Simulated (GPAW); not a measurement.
# A GW run on PbSe (Clausthalite) in GPAW, with inputs changed

Aim: change inputs of a GW run on PbSe (Clausthalite) and see what moves.

Main program and level: GPAW 26.7.0; PBE and many-body steps on it, plane waves.

## (1) Set-up

Symmetry: Fm-3m, No. 225, cubic system. Conventional cell: a = 6.121 Å, b = 6.121 Å, c = 6.121 Å, α = 90.00°, β = 90.00°, γ = 90.00°. Nearest to Pb lie 6 Se at 3.06 Å. Nearest to Se lie 6 Pb at 3.06 Å. Farther neighbours and most contacts between anions are not listed.

Coordinates:

```cif
data_structure
_symmetry_space_group_name_H-M 'Fm-3m'
_symmetry_Int_Tables_number 225
_cell_length_a 6.1213
_cell_length_b 6.1213
_cell_length_c 6.1213
_cell_angle_alpha 90.000
_cell_angle_beta 90.000
_cell_angle_gamma 90.000
_cell_volume 229.37
loop_
_atom_site_label
_atom_site_type_symbol
_atom_site_symmetry_multiplicity
_atom_site_Wyckoff_symbol
_atom_site_fract_x
_atom_site_fract_y
_atom_site_fract_z
_atom_site_occupancy
Pb1 Pb 4 a 0.00000 0.00000 0.00000 1
Se1 Se 4 b 0.50000 0.00000 0.00000 1
```

The cell and positions come from the Crystallography Open Database and are kept as given unless a step says otherwise. Spin-orbit coupling is left out unless a step names it.

## (2) Base

This step: GPAW 26.7.0; G0W0 on PBE, plane waves, PAW.

Now the one-shot GW correction: screening in the RPA, then the self-energy of the levels asked for.

run.py

```python
import json
import numpy as np
from gpaw.mpi import world
from gpaw.response.g0w0 import G0W0

gw = G0W0('full.gpw',
    filename='gw',
    kpts=[0, 7],
    bands=(8, 12),
    ecut=100,
    nbands=130,
    integrate_gamma='WS',
    ppa=True)
gw.calculate()
res = {mode: {k: v for k, v in r.items() if k != 'sigma_eskwn'}
       for mode, r in gw.all_results.items()}

if world.rank == 0:
    with open('result.json', 'w') as f:
        json.dump(res, f, default=lambda x: x.tolist())
```

On the command line:

```console
> mpirun -n 4 gpaw python run.py
```

Numbers of over 12 decimals in the logs are rounded to 6 here.

Log:

```text
Using integrator: PointIntegrator
FrequencyGridDescriptor(from 0.000+0.000j to 0.000+27.211j eV, 2 points)
Nonperiodic BCs:  [False False False]
Using integrator: PointIntegrator
FrequencyGridDescriptor(from 0.000+0.000j to 0.000+27.211j eV, 2 points)
Nonperiodic BCs:  [False False False]
  ___  _ _ _
 |   || | | |
 | | || | | |
 |__ ||_____|
 |___|

BZ k-points: Symmetries present (total): 48

  [... matrices ...]
64 k-points: 4 x 4 x 4 Monkhorst-Pack grid + [1/8,1/8,1/8]
8 k-points in the irreducible part of the Brillouin zone
       k-points in crystal coordinates                weights
   0:     0.00000000    0.00000000    0.00000000          1/64
   1:     0.25000000    0.25000000    0.00000000          6/64
   2:     0.25000000    0.25000000    0.25000000          8/64
   3:     0.50000000    0.25000000   -0.25000000          6/64
   4:     0.50000000    0.25000000    0.25000000         12/64
   5:     0.50000000    0.50000000    0.00000000          3/64
   6:     0.50000000    0.50000000    0.25000000         24/64
   7:     0.50000000    0.50000000    0.50000000          4/64

Distributing spins, k-points and bands (1 x 2 x 4) over 4 processes
Number of blocks: 1

Quasi particle states:
k-points (IBZ indices): [0, 7]
Band range: (8, 12)
  [... matrices ...]
Computational parameters:
Plane wave cut-off: 100 eV
Number of bands: 130
Coulomb cutoff: None
Broadening: 0.1 eV

fxc modes: GW
Kernel: RPA
Using Godby-Needs plasmon-pole approximation:
  Fitting energy: i*E0, E0 = 1.000 Hartree
Summing all q:

Calculating screened Coulomb potential
No Coulomb truncation
FrequencyGridDescriptor(from 0.000+0.000j to 0.000+27.211j eV, 2 points)
Removing empty qpoint cache files...

Calculating chi0 body with:
    Ground state adapter containing:
    Number of spins: 1
    Number of kpoints: 64
    Number of irreducible kpoints: 8
    Number of completely occupied states: 10
    Number of partially occupied states: 10
    Occupied states memory: 2.109375 M / cpu

    Linear response parametrization:
    q_c: [0.0, 0.0, 0.0]
    Number of frequency points: 2
    Planewave cutoff: 100.0
    Number of bands: 130
    Number of planewaves: 137
    Broadening (eta): 1e-06
    comm.size: 4
    kncomm.size: 4
    blockcomm.size: 1

    Memory estimate of potentially large arrays:
        chi0_wGG: 0.572784 M / cpu
Integrating chi0 body.

Symmetries of q_c:
    Direct symmetries (Uq -> q): 48
    Indirect symmetries (TUq -> q): 0
In total 48 allowed symmetries.

  [... matrices ...]
8 groups of equivalent kpoints. 87.5% reduction.

Integral kind: response function
Integrating chi0 head and wings.

Symmetries of q_c:
    Direct symmetries (Uq -> q): 48
    Indirect symmetries (TUq -> q): 0
In total 48 allowed symmetries.

  [... matrices ...]
8 groups of equivalent kpoints. 87.5% reduction.

Integral kind: response function wings

Calculating chi0 body with:
    Ground state adapter containing:
    Number of spins: 1
    Number of kpoints: 64
    Number of irreducible kpoints: 8
    Number of completely occupied states: 10
    Number of partially occupied states: 10
    Occupied states memory: 2.109375 M / cpu

    Linear response parametrization:
[... the further q-points ...]

Results:
f:      Occupation numbers
eps:     KS-eigenvalues [eV]
vxc:     KS vxc [eV]
exx:     Exact exchange [eV]
sigma:   Self-energies [eV]
dsigma:  Self-energy derivatives
Z:       Renormalization factors
qp:      QP-energies [eV]

k-point 0 (0): (0.000, 0.000, 0.000)                GW
band       f     eps     vxc     exx   sigma  dsigma       Z      qp
                                                                   GW
   8   1.000   4.214 -14.165 -16.750   2.120  -0.301   0.769   3.856
   9   1.000   4.214 -14.165 -16.750   2.120  -0.301   0.769   3.857
  10   0.000  10.793 -13.474  -8.567  -4.646  -0.280   0.781  10.997
  11   0.000  10.793 -13.474  -8.567  -4.646  -0.280   0.781  10.997

k-point 1 (7): (0.500, 0.500, 0.500)                GW
band       f     eps     vxc     exx   sigma  dsigma       Z      qp
                                                                   GW
   8   1.000   4.628 -14.794 -17.183   1.937  -0.293   0.773   4.279
   9   1.000   6.140 -15.903 -16.812   0.771  -0.269   0.788   6.031
  10   0.000   6.385 -11.271  -8.143  -3.251  -0.246   0.803   6.286
  11   0.000   7.779 -11.907  -8.446  -3.485  -0.248   0.801   7.760
```

Elapsed: 33 s, on 4 MPI ranks of Intel Xeon Platinum 8375C at 2.90GHz (Ice Lake), shared host; peak memory 1.2 GiB.

This step gave:

| Quantity | Value |
| --- | --- |
| G0W0 gap on the points computed | 0.2546 eV |
| least direct G0W0 gap on the computed points | 0.2546 eV |
| Z at the valence top | 0.7878 |
| Z at the conduction bottom | 0.8026 |
| starting gap on the mesh | 0.2446 eV |
| k of the valence top | 0.5, 0.5, 0.5 |
| k of the conduction bottom | 0.5, 0.5, 0.5 |

The gap on the mesh goes from 0.24 eV to 0.25 eV, a correction of +0.01 eV.

## (3) Treatment of q = 0

run.py, as its differences from that of step 2:

```diff
@@ -11,3 +11,3 @@
     nbands=130,
-    integrate_gamma='WS',
+    integrate_gamma='sphere',
     ppa=True)
```

On the command line:

```console
> mpirun -n 4 gpaw python run.py
```

Log:

```text
Using integrator: PointIntegrator
FrequencyGridDescriptor(from 0.000+0.000j to 0.000+27.211j eV, 2 points)
Nonperiodic BCs:  [False False False]
Using integrator: PointIntegrator
FrequencyGridDescriptor(from 0.000+0.000j to 0.000+27.211j eV, 2 points)
Nonperiodic BCs:  [False False False]
  ___  _ _ _
 |   || | | |
 | | || | | |
 |__ ||_____|
 |___|

BZ k-points: Symmetries present (total): 48

  [... matrices ...]
64 k-points: 4 x 4 x 4 Monkhorst-Pack grid + [1/8,1/8,1/8]
8 k-points in the irreducible part of the Brillouin zone
       k-points in crystal coordinates                weights
   0:     0.00000000    0.00000000    0.00000000          1/64
   1:     0.25000000    0.25000000    0.00000000          6/64
   2:     0.25000000    0.25000000    0.25000000          8/64
[...]
6:     0.50000000    0.50000000    0.25000000         24/64
   7:     0.50000000    0.50000000    0.50000000          4/64

Distributing spins, k-points and bands (1 x 2 x 4) over 4 processes
Number of blocks: 1

Quasi particle states:
k-points (IBZ indices): [0, 7]
Band range: (8, 12)
  [... matrices ...]
Computational parameters:
Plane wave cut-off: 100 eV
Number of bands: 130
Coulomb cutoff: None
Broadening: 0.1 eV

fxc modes: GW
Kernel: RPA
Using Godby-Needs plasmon-pole approximation:
  Fitting energy: i*E0, E0 = 1.000 Hartree
Summing all q:

Calculating screened Coulomb potential
No Coulomb truncation
FrequencyGridDescriptor(from 0.000+0.000j to 0.000+27.211j eV, 2 points)
Removing empty qpoint cache files...

Calculating chi0 body with:
    Ground state adapter containing:
    Number of spins: 1
    Number of kpoints: 64
    Number of irreducible kpoints: 8
    Number of completely occupied states: 10
    Number of partially occupied states: 10
[...]
Number of frequency points: 2
    Planewave cutoff: 100.0
    Number of bands: 130
    Number of planewaves: 137
    Broadening (eta): 1e-06
    comm.size: 4
    kncomm.size: 4
    blockcomm.size: 1

    Memory estimate of potentially large arrays:
        chi0_wGG: 0.572784 M / cpu
Integrating chi0 body.

Symmetries of q_c:
    Direct symmetries (Uq -> q): 48
    Indirect symmetries (TUq -> q): 0
In total 48 allowed symmetries.

  [... matrices ...]
8 groups of equivalent kpoints. 87.5% reduction.

Integral kind: response function
Integrating chi0 head and wings.

Symmetries of q_c:
    Direct symmetries (Uq -> q): 48
    Indirect symmetries (TUq -> q): 0
In total 48 allowed symmetries.

  [... matrices ...]
8 groups of equivalent kpoints. 87.5% reduction.

Integral kind: response function wings

Calculating chi0 body with:
    Ground state adapter containing:
    Number of spins: 1
    Number of kpoints: 64
    Number of irreducible kpoints: 8
    Number of completely occupied states: 10
    Number of partially occupied states: 10
    Occupied states memory: 2.109375 M / cpu

    Linear response parametrization:
[... the further q-points ...]

Results:
f:      Occupation numbers
eps:     KS-eigenvalues [eV]
vxc:     KS vxc [eV]
exx:     Exact exchange [eV]
sigma:   Self-energies [eV]
dsigma:  Self-energy derivatives
Z:       Renormalization factors
qp:      QP-energies [eV]

k-point 0 (0): (0.000, 0.000, 0.000)                GW
band       f     eps     vxc     exx   sigma  dsigma       Z      qp
                                                                   GW
   8   1.000   4.214 -14.165 -16.750   1.986  -0.293   0.774   3.750
   9   1.000   4.214 -14.165 -16.750   1.986  -0.293   0.774   3.750
  10   0.000  10.793 -13.474  -8.567  -4.481  -0.271   0.787  11.128
[...]
k-point 1 (7): (0.500, 0.500, 0.500)                GW
band       f     eps     vxc     exx   sigma  dsigma       Z      qp
                                                                   GW
[...]
10   0.000   6.385 -11.271  -8.143  -3.215  -0.239   0.807   6.315
  11   0.000   7.779 -11.907  -8.446  -3.420  -0.241   0.805   7.812
```

Elapsed: 32 s, on 4 MPI ranks; peak memory 1.3 GiB; 2.1 min of CPU time.

Numbers from this step:

```yaml
g0w0_gap_on_the_points_computed: 0.3060 eV
least_direct_g0w0_gap_on_the_computed_points: 0.3060 eV
z_at_the_valence_top: 0.7919
z_at_the_conduction_bottom: 0.8071
starting_gap_on_the_mesh: 0.2446 eV
k_of_the_valence_top: 0.5, 0.5, 0.5
k_of_the_conduction_bottom: 0.5, 0.5, 0.5
```

Against G0W0 in GPAW (4×4×4 mesh, 130 bands, screening to 100 eV, Godby-Needs plasmon pole), the gap moves by +0.051 eV.

## (4) Low response cutoff

run.py, as its differences from that of step 3:

```diff
@@ -9,5 +9,5 @@
     bands=(8, 12),
-    ecut=100,
+    ecut=30,
     nbands=130,
-    integrate_gamma='sphere',
+    integrate_gamma='WS',
     ppa=True)
```

On the command line:

```console
> mpirun -n 4 gpaw python run.py
```

Log:

```text
Using integrator: PointIntegrator
FrequencyGridDescriptor(from 0.000+0.000j to 0.000+27.211j eV, 2 points)
Nonperiodic BCs:  [False False False]
Using integrator: PointIntegrator
FrequencyGridDescriptor(from 0.000+0.000j to 0.000+27.211j eV, 2 points)
Nonperiodic BCs:  [False False False]
  ___  _ _ _
 |   || | | |
 | | || | | |
 |__ ||_____|
 |___|

BZ k-points: Symmetries present (total): 48

  [... matrices ...]
64 k-points: 4 x 4 x 4 Monkhorst-Pack grid + [1/8,1/8,1/8]
8 k-points in the irreducible part of the Brillouin zone
       k-points in crystal coordinates                weights
   0:     0.00000000    0.00000000    0.00000000          1/64
   1:     0.25000000    0.25000000    0.00000000          6/64
   2:     0.25000000    0.25000000    0.25000000          8/64
[...]
6:     0.50000000    0.50000000    0.25000000         24/64
   7:     0.50000000    0.50000000    0.50000000          4/64

Distributing spins, k-points and bands (1 x 2 x 4) over 4 processes
Number of blocks: 1

Quasi particle states:
k-points (IBZ indices): [0, 7]
Band range: (8, 12)
  [... matrices ...]
Computational parameters:
Plane wave cut-off: 30 eV
Number of bands: 130
Coulomb cutoff: None
Broadening: 0.1 eV

fxc modes: GW
Kernel: RPA
Using Godby-Needs plasmon-pole approximation:
  Fitting energy: i*E0, E0 = 1.000 Hartree
Summing all q:

Calculating screened Coulomb potential
No Coulomb truncation
FrequencyGridDescriptor(from 0.000+0.000j to 0.000+27.211j eV, 2 points)
Removing empty qpoint cache files...

Calculating chi0 body with:
    Ground state adapter containing:
    Number of spins: 1
    Number of kpoints: 64
    Number of irreducible kpoints: 8
    Number of completely occupied states: 10
    Number of partially occupied states: 10
[...]
Number of frequency points: 2
    Planewave cutoff: 30.0
    Number of bands: 130
    Number of planewaves: 15
    Broadening (eta): 1e-06
    comm.size: 4
    kncomm.size: 4
    blockcomm.size: 1

    Memory estimate of potentially large arrays:
        chi0_wGG: 0.00686646 M / cpu
Integrating chi0 body.

Symmetries of q_c:
    Direct symmetries (Uq -> q): 48
    Indirect symmetries (TUq -> q): 0
In total 48 allowed symmetries.

  [... matrices ...]
8 groups of equivalent kpoints. 87.5% reduction.

Integral kind: response function
Integrating chi0 head and wings.

Symmetries of q_c:
    Direct symmetries (Uq -> q): 48
    Indirect symmetries (TUq -> q): 0
In total 48 allowed symmetries.

  [... matrices ...]
8 groups of equivalent kpoints. 87.5% reduction.

Integral kind: response function wings

Calculating chi0 body with:
    Ground state adapter containing:
    Number of spins: 1
    Number of kpoints: 64
    Number of irreducible kpoints: 8
    Number of completely occupied states: 10
    Number of partially occupied states: 10
    Occupied states memory: 2.109375 M / cpu

    Linear response parametrization:
[... the further q-points ...]

Results:
f:      Occupation numbers
eps:     KS-eigenvalues [eV]
vxc:     KS vxc [eV]
exx:     Exact exchange [eV]
sigma:   Self-energies [eV]
dsigma:  Self-energy derivatives
Z:       Renormalization factors
qp:      QP-energies [eV]

k-point 0 (0): (0.000, 0.000, 0.000)                GW
band       f     eps     vxc     exx   sigma  dsigma       Z      qp
                                                                   GW
   8   1.000   4.214 -14.165 -16.750   2.551  -0.282   0.780   4.187
   9   1.000   4.214 -14.165 -16.750   2.551  -0.282   0.780   4.188
  10   0.000  10.793 -13.474  -8.567  -4.290  -0.296   0.772  11.269
[...]
k-point 1 (7): (0.500, 0.500, 0.500)                GW
band       f     eps     vxc     exx   sigma  dsigma       Z      qp
                                                                   GW
[...]
10   0.000   6.385 -11.271  -8.143  -3.100  -0.238   0.808   6.407
  11   0.000   7.779 -11.907  -8.446  -3.175  -0.240   0.806   8.010
```

It took 24 s on 4 MPI ranks; peak memory 1.2 GiB.

This step gave:

```
G0W0 gap on the points computed              : 0.007975 eV
least direct G0W0 gap on the computed points : 0.007975 eV
Z at the valence top                         : 0.7991
Z at the conduction bottom                   : 0.8076
starting gap on the mesh                     : 0.2446 eV
k of the valence top                         : 0.5, 0.5, 0.5
k of the conduction bottom                   : 0.5, 0.5, 0.5
```

(Part 1 of 2 ends here.)

[Paths, hosts, dates, memory and timing lines, banners, echoed tables and standing remarks are left out of the program output.]

[Logs are printed without paths, hosts, clocks, repeated set-up lines and the standing remarks that a program may print on its own settings, such as how far it seeks lower states.]

[Runs of the session that timed out or met a known fault of the program may be left out.]

[Hosts, paths, dates, database ids (printed as entryN), source tags and the programs' standing remarks are cut or masked in the printed files.]
